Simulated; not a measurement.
# The (100) face of CsCl-type ZnAg (slab Zn3Ag4): surface electronic structure

Aim: the bands that angle-resolved photoemission would see on the (100) face of CsCl-type ZnAg (slab Zn3Ag4), and the vacuum level. Spin–orbit coupling is left out of the bands unless a step names it.

Main program and level: unnamed code; DFT, LDA, plane-wave PAW, default files, scalar-relativistic.

This is a report of a sequence of runs, with most program output left out.

**1. The starting structure**

Symmetry: Pm-3m, No. 221, cubic system. The conventional cell has a = 3.156 Å, b = 3.156 Å, c = 3.156 Å, α = 90.00°, β = 90.00°, γ = 90.00°. Nearest to Ag lie 8 Zn at 2.73 Å. Nearest to Zn lie 8 Ag at 2.73 Å. Farther neighbours are not listed.

**2. The crystal that the slab is cut from**

The crystal itself, as given and without relaxation, is the reference for what the surface changes.

Contents of input.yaml:

```yaml
crystal:
  lattice:
    - [3.156, 0.0, 0.0]
    - [0.0, 3.156, 0.0]
    - [0.0, 0.0, 3.156]
  atoms:
    - { symbol: Ag, position: [0.0, 0.0, 0.0] }
    - { symbol: Zn, position: [0.5, 0.5, 0.5] }
kpoints:
  mp_grid: { grid: [12, 12, 12] }
scf:
  occupations: { method: fermi_dirac, width: 0.05 }
  n_extra_bands: 12
hamiltonian:
  xc: lda
  pseudopotentials: { kind: paw }
output:
  forces: true
  stress: true
  efg: { contact_densities: true }
  dos:
    projected: true
    de: 0.05
    e_range: [-30, 12]
    nscf_kmesh: { grid: [18, 18, 18] }
```

Run with:

```console
> dft run input.yaml --threads 4 --pin off --max-ram 12288MiB --backend cpu --events-out ev --progress --plain --runs-dir out
```

Run time: 6.5 s. Hardware: 4 threads of Arm Neoverse V1, shared host; peak memory 0.42 GiB; 12 s of CPU time.

Numbers from this step:

* free energy: -10704.4847 eV
* energy at zero smearing: -10704.4829 eV
* smearing term TS: 0.003601 eV
* Fermi energy: 14.60 eV
* symmetry operations: 48
* pressure: -8.063 GPa
* zero of energy: Fermi level
* share of occupied states in no projected shell: 0.0294 of the occupied states in the window
* DOS at the Fermi level: 0.5013 states/eV/cell

The DOS has structure finer than the step of the table below, so its rows give means over 1 eV, whole bins alone (the curve runs from -11.0 to 12.0 eV). Peaks (eV: height): total -7.6: 20.2, -6.2: 4.81, -5.4: 8.05, -4.4: 8.09; Zn 3d -7.6: 18.4; Ag 4d -6.2: 2.91, -5.4: 6.92, -4.9: 5.84, -4.4: 7.50; Zn 4s -7.8: 0.471, -6.2: 0.730, 2.0: 0.235; Ag 5s -7.8: 0.485, -6.4: 0.209, -5.4: 0.312, -2.1: 0.224.

* holds the states left over by the projection beside any projected weight of its own, shared among the starred shells. The DOS by E, zero at the Fermi level; means over each step; values in states/eV/cell:

| E (eV) | total | Zn 3d | Ag 4d | Zn 4s | Ag 5s | Ag 5p* | Zn 4p* |
| --- | --- | --- | --- | --- | --- | --- | --- |
| -10 | 0.00119 | 0 | 0 | 4.9e-4 | 7.0e-4 | 2.2e-6 | 1.6e-6 |
| -9 | 0.144 | 0.00256 | 0.00107 | 0.0609 | 0.0790 | 6.2e-4 | 1.9e-4 |
| -8 | 6.75 | 5.76 | 0.527 | 0.231 | 0.219 | 0.00883 | 0.00556 |
| -7 | 3.99 | 3.45 | 0.227 | 0.169 | 0.130 | 0.00741 | 0.00500 |
| -6 | 2.32 | 0.329 | 1.62 | 0.227 | 0.108 | 0.0150 | 0.0133 |
| -5 | 5.82 | 0.330 | 5.25 | 0.0691 | 0.112 | 0.0323 | 0.0309 |
| -4 | 2.16 | 0.0785 | 1.86 | 0.116 | 0.0797 | 0.0142 | 0.0130 |
| -3 | 0.368 | 0.0106 | 0.124 | 0.105 | 0.0844 | 0.0224 | 0.0218 |
| -2 | 0.606 | 0.00952 | 0.142 | 0.108 | 0.217 | 0.0651 | 0.0647 |
| -1 | 0.606 | 0.00777 | 0.0763 | 0.114 | 0.165 | 0.121 | 0.121 |
| 0 | 0.502 | 0.00477 | 0.0408 | 0.101 | 0.108 | 0.124 | 0.124 |
| 1 | 0.401 | 0.00244 | 0.0215 | 0.0952 | 0.0664 | 0.108 | 0.107 |
| 2 | 0.627 | 0.00359 | 0.0386 | 0.206 | 0.127 | 0.126 | 0.126 |
| 3 | 0.758 | 0.00415 | 0.0256 | 0.165 | 0.166 | 0.199 | 0.199 |
| 4 | 0.743 | 0.00280 | 0.0140 | 0.0850 | 0.105 | 0.268 | 0.268 |
| 5 | 0.746 | 0.00161 | 0.00911 | 0.0418 | 0.0527 | 0.320 | 0.320 |
| 6 | 0.840 | 0.00124 | 0.00682 | 0.0195 | 0.0474 | 0.382 | 0.382 |
| 7 | 0.834 | 9.7e-4 | 0.00456 | 0.00893 | 0.0331 | 0.393 | 0.393 |
| 8 | 0.783 | 6.6e-4 | 0.00298 | 0.00397 | 0.0185 | 0.379 | 0.379 |
| 9 | 0.762 | 4.5e-4 | 0.00205 | 0.00185 | 0.0113 | 0.373 | 0.373 |
| 10 | 0.749 | 3.3e-4 | 0.00134 | 0.00261 | 0.00908 | 0.368 | 0.368 |
| 11 | 0.909 | 3.7e-4 | 7.8e-4 | 0.0183 | 0.0198 | 0.435 | 0.435 |

This run's widths, added to any smearing of the DOS itself: Gaussian 0.45 eV, Lorentzian 0.1 eV plus 0.08 an eV of depth. The intensity by binding energy, zero at the Fermi level; values in % of the maximum within 13 eV:

| binding energy (eV) | 21.2 eV | 150 eV | 1253.6 eV | 1486.7 eV | 5950 eV |
| --- | --- | --- | --- | --- | --- |
| -1 | 0.677 | 0.277 | 0.756 | 0.738 | 0.854 |
| 0 | 2.25 | 0.498 | 2.21 | 2.27 | 5.48 |
| 1 | 4.55 | 0.827 | 4.63 | 4.80 | 12.0 |
| 2 | 6.25 | 1.09 | 6.89 | 7.06 | 14.7 |
| 3 | 8.64 | 1.47 | 9.32 | 9.38 | 13.9 |
| 4 | 43.1 | 3.56 | 43.5 | 43.6 | 46.7 |
| 5 | 98.7 | 8.58 | 99.0 | 98.9 | 98.8 |
| 6 | 43.1 | 12.2 | 46.6 | 45.9 | 47.9 |
| 7 | 34.6 | 51.2 | 51.2 | 46.3 | 33.8 |
| 8 | 37.9 | 64.2 | 58.7 | 52.5 | 35.6 |
| 9 | 6.21 | 9.04 | 9.41 | 8.62 | 8.69 |
| 10 | 2.40 | 3.05 | 3.43 | 3.16 | 2.87 |
| 11 | 1.32 | 1.52 | 1.82 | 1.68 | 1.44 |

The spectra weight each projected shell by its atomic cross section (Dirac–Hartree–Slater) and angular factor, for linear light with the analyser at 0° from the polarisation. Broadening, on top of any smearing of the DOS itself: a Gaussian of 0.45 eV and a Lorentzian of 0.1 eV plus 0.08 times the binding energy (full widths), Fermi edge at 300 K. Curves are cut 10 eV under the photon energy, above any shell that the free atom's threshold puts out of reach, or at the lower edge of the window: 11.1 eV at 21.2 eV, 11.1 eV at 150 eV, 11.1 eV at 1253.6 eV, 11.1 eV at 1486.7 eV and 11.1 eV at 5950 eV. Dipole terms alone, which is rough above 3 keV; no background, satellites or final-state effects.

Share of each shell in the spectrum's area (%), by photon energy:

| shell | 21.2 eV | 150 eV | 1253.6 eV | 1486.7 eV | 5950 eV |
| --- | --- | --- | --- | --- | --- |
| Ag 5s | 0.2 | 0.4 | 1.2 | 1.4 | 10.5 |
| Ag 4d | 75.2 | 2.3 | 62.9 | 65.7 | 65.3 |
| Zn 4s | 0.4 | 0.6 | 1.7 | 2.1 | 12.0 |
| Zn 3d | 23.1 | 96.7 | 34.0 | 30.5 | 11.6 |

Cross sections used, in Mb an electron:

| shell | 21.2 eV | 150 eV | 1253.6 eV | 1486.7 eV | 5950 eV |
| --- | --- | --- | --- | --- | --- |
| Ag 5s | 0.011 | 0.0095 | 3.7e-4 | 2.7e-4 | 1.9e-5 |
| Ag 4d | 1.9 | 0.038 | 0.0033 | 0.0021 | 2.5e-5 |
| Zn 4s | 0.018 | 0.016 | 5.5e-4 | 4.0e-4 | 2.2e-5 |
| Zn 3d | 0.39 | 0.51 | 0.0020 | 0.0011 | 5.4e-6 |

At this lattice the functional leaves a pressure of -8.1 GPa, which narrows the bands against the functional's own equilibrium. At the Fermi level the DOS is 0.50 states/eV a cell.

**3. Relaxing the atoms**

System of this step: Zn3Ag4. The cell holds 7 atoms: 4 Ag and 3 Zn. Its edges and angles: a = 3.156 Å, b = 3.156 Å, c = 25.468 Å, α = 90.0°, β = 90.0°, γ = 90.0°. It derives from ZnAg. How the cell was made: not stoichiometric; both faces alike. Regions: L1, 1 atom (1 Ag); L2, 1 atom (1 Zn); L3, 1 atom (1 Ag); mid, 1 atom (1 Zn); rest, 3 atoms (2 Ag and 1 Zn). Vacuum lies along c.

Levels and vacuum steps follow bond lengths, so the atoms are relaxed first. 3 atoms are held to stand for the bulk.

Contents of input.yaml:

```yaml
crystal:
  lattice:
    - [3.156, 0.0, 0.0]
    - [0.0, 3.156, 0.0]
    - [0.0, 0.0, 25.468]
  atoms:
    - { symbol: Ag, position: [1.0, 1.0, 0.68588032] }
    - { symbol: Zn, position: [0.5, 0.5, 0.623920214] }
    - { symbol: Ag, position: [1.0, 1.0, 0.561960107] }
    - { symbol: Zn, position: [0.5, 0.5, 0.5] }
    - { symbol: Ag, position: [1.0, 1.0, 0.438039893] }
    - { symbol: Zn, position: [0.5, 0.5, 0.376079786] }
    - { symbol: Ag, position: [1.0, 1.0, 0.31411968] }
kpoints:
  mp_grid: { grid: [10, 10, 1] }
scf:
  occupations: { method: fermi_dirac, width: 0.05 }
  n_extra_bands: 8
hamiltonian:
  xc: lda
  pseudopotentials: { kind: paw }
output:
  forces: true
  write_potential: true
  volumetric_format: []
relax:
  f_tol: 0.03
  max_steps: 45
  constraints: [{ sites: [2, 3, 4] }]
```

The job ended after 18 s (4 threads; peak memory 0.8 GiB).

The steps of the relaxation:

| step | energy less that of the first step (eV) | largest force component (eV/Å) |
| --- | --- | --- |
| 1 | 0.0000 | 0.7287 |
| 2 | -0.1840 | 0.2511 |
| 3 | -0.2014 | 0.0327 |
| 4 | -0.2018 | 0.0049 |

Forces are held to the 16 operations that the run works with; a distortion that breaks them can't arise in this run.

The atoms that moved most (Å):

| atom | dx | dy | dz | length |
| --- | --- | --- | --- | --- |
| Ag7 | 0.000 | 0.000 | 0.267 | 0.267 |
| Ag1 | 0.000 | 0.000 | -0.267 | 0.267 |
| Zn6 | 0.000 | 0.000 | 0.038 | 0.038 |
| Zn2 | 0.000 | 0.000 | -0.038 | 0.038 |

Numbers from this step:

```yaml
free_energy: -39570.0591 eV
energy_at_zero_smearing: -39570.0492 eV
smearing_term_ts: 0.01967 eV
fermi_energy: 3.952 eV
symmetry_operations: 16
work_function_upper_face: 4.702 eV
work_function_lower_face: 4.702 eV
```

The relaxation ends 29 meV an atom lower, with a largest force component of 0.0049 eV/Å on the free atoms.

(Continued in part 2 of 2.)

[Logs are printed without paths, hosts, clocks, repeated set-up lines and the standing remarks that a program may print on its own settings, such as how far it seeks lower states.]

[Hosts, paths, dates, database ids (printed as entryN), source tags and the programs' standing remarks are cut or masked in the printed files.]

[Maps of the electrostatic potential energy from the program leave out the sawtooth potential of an applied field or a dipole correction, so their vacuum need not be flat; work functions include it.]
